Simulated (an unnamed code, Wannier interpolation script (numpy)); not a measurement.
# NiPt: Hall response at cheaper and tighter settings, part 2 of 2

Aim: repeat the whole chain for NiPt with tighter settings, and see what each step buys.

unnamed code; PBE, plane waves, spinors with spin–orbit coupling; Wannier interpolation.

So far. Step 5 (SCF on spinors, the unnamed code): The run ends ferromagnetic, in the typed pattern. Step 5 (SCF on spinors, the unnamed code): Against the run before, the free energy moves by -563 meV an atom.

## Step 7: Berry-phase sums

Level of this step: Wannier interpolation of PBE plane-wave DFT on spinors with spin-orbit coupling, norm-conserving fully relativistic potentials; rigid bands, intrinsic parts; majority spin along the axis (Wannier interpolation script (numpy)).

The script again builds its own model from the overlaps and sums it.

Contents of berry.in:

```
seed = w
model = projections
fermi_energy = 20.76205
temperature = 300
threads = 2
electrons = 20
moments = 0.000 0.000 0.755  -0.000 0.000 0.187
meshes = 12 12 12  30 30 30  48 48 48
reduce_mesh = true
outer_window = 10.8 63.58
frozen_window = 10.8 23.76
subspace_iterations = 15
spread_steps = 150
start = atomic
l_leaves_out = 2 5  # p shells of the metals
broadening = 0.05
plane = -0.5 -0.5 -0.0  1 0 0  0 1 0
plane_points = 61
node_window = 0.2
node_mesh = 14
tight_binding_limit = true
bands_file = bands.tsv
path = 0 0 0  0.5 0.5 0.5  0.81057397 0.18942603 0.5  0.5 -0.18942603 0.18942603  0.5 0 -0  0 0 0
check_window = 1.5
```

Started as:

```console
python berry.py berry.in
```

Log:

```text
Wannier interpolation of Berry-phase quantities

 bands 86, functions 36, k-points 216 (6 6 6), neighbours 8
 states in the outer window: 62 to 69; frozen: 20 to 24
 subspace: Omega_I = 24.7057 A^2 after 15 iterations; least singular value of the projections 5.83e-02; spread descent 69 steps; share on the trial orbitals 0.9912
 total spread 40.0128 A^2
   n      centre (A)                     spread (A^2)
   1    0.0000    0.0000    0.0000     1.3589
   2    0.0000    0.0000    0.0000     1.3685
   3    0.0000    0.0000    0.0000     1.7093
   4    0.0000    0.0000    0.0000     1.7399
   5    0.0000    0.0000    0.0000     1.5969
   6    0.0000    0.0000    0.0000     1.6124
[...]
sums are averaged over 12 operations of the point group (6 with time reversal)
 Fermi level of the model for 20 electrons at 300 K: 20.7714 eV (+9 meV from the typed one)

 bands on the path within 1.5 eV of the Fermi level: miss against the run's own, r.m.s. 3.2 meV, largest 39 meV (1136 levels)
 model ready after 43 s

 anomalous Hall conductivity at the Fermi level (S/cm)
   mesh            T = 0: yz          zx          xy    |  T: yz          zx          xy       seconds   points summed
   12   12   12          0.0         0.0       553.6  |         0.0         0.0       620.7       2.8      1728
   30   30   30          0.0         0.0       366.5  |         0.0         0.0       349.4       6.6      4104
   48   48   48          0.0         0.0       408.1  |         0.0         0.0       390.0      20.8     14040
 mesh 12 12 12: spin Hall z:xy x:yz y:zx    1262.8    2364.1     589.9; orbital    1861.6    1474.9    1803.1; Nernst   0.000   0.000  -6.197
 mesh 30 30 30: spin Hall z:xy x:yz y:zx    1565.4    2291.8     784.5; orbital    1768.0    1324.3    1549.8; Nernst   0.000   0.000  -2.972
 mesh 48 48 48: spin Hall z:xy x:yz y:zx    1588.3    2288.7     769.2; orbital    1756.8    1351.0    1594.4; Nernst   0.000   0.000  -3.871
 without the off-diagonal position elements, mesh 30 30 30, at T:         0.0         0.0       353.4
 largest part removed by the averaging on the shifted mesh 12 12 12 (noise of model and mesh): ahc 446, shc 318, ohc 487

 at the Fermi level, T = 300 K: states below 20.006, density of states 3.226 /eV a cell
 anomalous Nernst conductivity yz zx xy (A/(m K)):     0.000     0.000    -3.871
 plasma energies xx yy zz (eV):    6.264    6.264    4.969
 spin moment of the model (muB):    0.000    0.000    0.971
 orbital moment about the atoms (muB):   0.0000   0.0000   0.1018
 spin Hall conductivity ((hbar/e) S/cm); rows current, columns field
   x      -288.3        0.0        0.0
             0.0      288.3     2288.7
             0.0     -769.2        0.0
   y         0.0      288.3    -2288.7
           288.3        0.0        0.0
           769.2        0.0        0.0
   z         0.0     1588.3        0.0
         -1588.3        0.0        0.0
             0.0        0.0        0.0
 orbital (atom-centred) Hall conductivity ((hbar/e) S/cm); rows current, columns field
   x      -333.9        0.0        0.0
             0.0      333.9     1351.0
             0.0    -1594.4        0.0
   y         0.0      333.9    -1351.0
           333.9        0.0        0.0
          1594.4        0.0        0.0
   z         0.0     1756.8        0.0
         -1756.8        0.0        0.0
             0.0        0.0        0.0
[...]
curvature map on 61 x 61 points: largest |Omega| x y z (A^2)       97.6      229.6      150.9

 touching points of neighbouring bands within 0.2 eV: 40 found (17 s; the search isn't exhaustive)
    k (fractional)              lower band  E-EF (eV)  Chern number
   0.0151   0.0135   0.0135       20      -0.173 line or unresolved
   0.3741  -0.1952  -0.1952       18      -0.065 line or unresolved
  -0.1952   0.3741  -0.1952       18      -0.065 line or unresolved
  -0.1946  -0.1946   0.3745       18      -0.064 line or unresolved
   0.1946   0.1946  -0.3745       18      -0.064 line or unresolved
  -0.3741   0.1952   0.1952       18      -0.065 line or unresolved
   0.1952  -0.3741   0.1952       18      -0.065 line or unresolved
   0.0260   0.0260   0.0260       21      -0.166       +1
   0.0281   0.0281  -0.3260       21      -0.032       +1
  -0.3260   0.0281   0.0281       21      -0.032       +1
   0.0281  -0.3260   0.0281       21      -0.032       +1
   0.3131  -0.0537   0.0962       21       0.094 line or unresolved
  -0.0537   0.3131   0.0962       21       0.094 line or unresolved
  -0.0536   0.0962   0.3132       21       0.094 line or unresolved
   0.0962  -0.0536   0.3132       21       0.094 line or unresolved
   0.3130   0.0960  -0.0538       21       0.094 line or unresolved
   0.0960   0.3131  -0.0538       21       0.094 line or unresolved
   0.3903   0.3903  -0.1650       17      -0.050 line or unresolved
   0.3903  -0.1647   0.3905       17      -0.049 line or unresolved
  -0.1647   0.3903   0.3905       17      -0.049 line or unresolved
  -0.0962   0.0536  -0.3132       21       0.094 line or unresolved
   0.0536  -0.0962  -0.3132       21       0.094 line or unresolved
  -0.3131   0.0537  -0.0962       21       0.094 line or unresolved
   0.0537  -0.3131  -0.0962       21       0.094 line or unresolved
  -0.3130  -0.0960   0.0538       21       0.094 line or unresolved
  -0.0960  -0.3131   0.0538       21       0.094 line or unresolved
   0.1108  -0.4100  -0.4003       17       0.029       +1
  -0.4003  -0.4100   0.1109       17       0.029       +1
  -0.4100   0.1108  -0.4003       17       0.029       +1
  -0.3723  -0.4474  -0.0354       20       0.101       +1
  -0.3722  -0.0355  -0.4473       20       0.101       +1
  -0.0355  -0.3722  -0.4473       20       0.101       +1
  -0.0036  -0.0036   0.4034       19      -0.024 line or unresolved
  -0.0038   0.4031  -0.0040       19      -0.024 line or unresolved
   0.4031  -0.0038  -0.0040       19      -0.024 line or unresolved
   0.4474   0.3723   0.0354       20       0.101       -1
   0.0355   0.3722   0.4473       20       0.101       -1
   0.3722   0.0355   0.4473       20       0.101       -1
   0.3643   0.3928  -0.1045       16      -0.193       -1
   0.3643  -0.1044   0.3928       16      -0.193       -1

 done after 104 s
```

The job ended after 1.7 min (2 threads of Arm Neoverse V1, shared host; peak memory 0.98 GiB; 2.3 min of CPU time).

The model follows the run's bands within 1.5 eV of the Fermi energy to 3.2 meV r.m.s. and 39 meV at worst, inside the 50 and 400 meV that were set as limits.

On the meshes from coarse to fine the Hall conductivity along the spin axis at 300 K reads 621, 349 and 390 S/cm. The last step changes it by about 10 %, so the sum is not converged.

On the meshes from coarse to fine the spin Hall component z:xy at 300 K reads 1263, 1565 and 1588 (hbar/e) S/cm. The last step changes it by about 1 %.

## Step 8: Trends

| run | Hall conductivity along the spin axis (S/cm) | spin Hall conductivity ((hbar/e) S/cm) | miss along the path near the Fermi energy, r.m.s. (eV) | core-minutes |
| --- | --- | --- | --- | --- |
| 930 eV, SCF 7×7×7, Wannier 5×5×5 | 386 | 1770 | 0.0108 | 18 |
| 1070 eV, SCF 9×9×9, Wannier 6×6×6 | 390 | 1588 | 0.00316 | 49 |

The runs together. Anomalous Hall conductivity against shift of the Fermi energy, zero at the neutral filling:

| shift of the Fermi energy (eV) | 930 eV, SCF 7×7×7, Wannier 5×5×5 (S/cm) | 1070 eV, SCF 9×9×9, Wannier 6×6×6 (S/cm) |
| --- | --- | --- |
| -1.50 | -782 | -851 |
| -1.35 | -332 | -423 |
| -1.20 | -527 | -412 |
| -1.05 | -906 | -697 |
| -0.95 | -443 | -898 |
| -0.80 | -2066 | -2341 |
| -0.65 | -1861 | -1523 |
| -0.50 | -1155 | -1031 |
| -0.35 | -853 | -717 |
| -0.20 | -1175 | -298 |
| -0.05 | 312 | 165 |
| 0.00 | 386 | 390 |
| 0.05 | 373 | 593 |
| 0.20 | 343 | 442 |
| 0.35 | 851 | 790 |
| 0.50 | 838 | 733 |
| 0.65 | 601 | 700 |
| 0.80 | 335 | 345 |
| 0.95 | 205 | 229 |
| 1.05 | 152 | 191 |
| 1.20 | 135 | 150 |
| 1.35 | 121 | 109 |
| 1.50 | 77.2 | 91.4 |

## Step 9: Summary of results

```
Hall conductivity along the spin axis, 930 eV, SCF 7×7×7, Wannier 5×5×5  : 386 S/cm, in doubt
Hall conductivity along the spin axis, 1070 eV, SCF 9×9×9, Wannier 6×6×6 : 390 S/cm, in doubt
```

What this shows: From the first to the last of the runs compared the Hall conductivity along the spin axis goes from 386 to 390 S/cm, at 2.8 times the cost; the last two runs differ by about 4, less than the last mesh step of their own sums (101), so at the Fermi energy no effect of these settings is shown. In doubt for 930 eV, SCF 7×7×7, Wannier 5×5×5: the Hall value (not converged in the mesh). In doubt for 1070 eV, SCF 9×9×9, Wannier 6×6×6: the Hall value (not converged in the mesh; on the coarsest mesh the averaging over the point group removed a part that isn't small against it). 1 further run of the series didn't reach a zone sum or differed in other settings, and is left out. The key l_leaves_out is set in some of the runs alone, so the orbital Hall values in their logs rest on different operators. The spin Hall value goes 1770 → 1588. Even the last cutoff lies under the one recommended for the potentials. The net moment goes 0.87 → 0.95 μB, and the miss along the path 11 → 3.2 meV. Only the intrinsic part is computed; wherever there are carriers, scattering adds side-jump and skew parts of either sign. The typed magnetic state was kept; it was not shown to be the lowest, and a real sample may order otherwise. The cell comes from a database of computed structures and need not be a phase that has been made.

[Logs and program files are shortened in this print: banners, set-up blocks, solver, clock and traceback lines can be left out without a mark of their own.]

[Logs are printed without paths, hosts, clocks, repeated set-up lines and the standing remarks that a program may print on its own settings, such as how far it seeks lower states.]

[Hosts, paths, dates, database ids (printed as entryN), source tags and the programs' standing remarks are cut or masked in the printed files.]

[Where a cell is said to come from a database of computed structures, the database is the Materials Project.]

[Lattice constants of own cells that a recipe calls measured were typed without a cited source.]
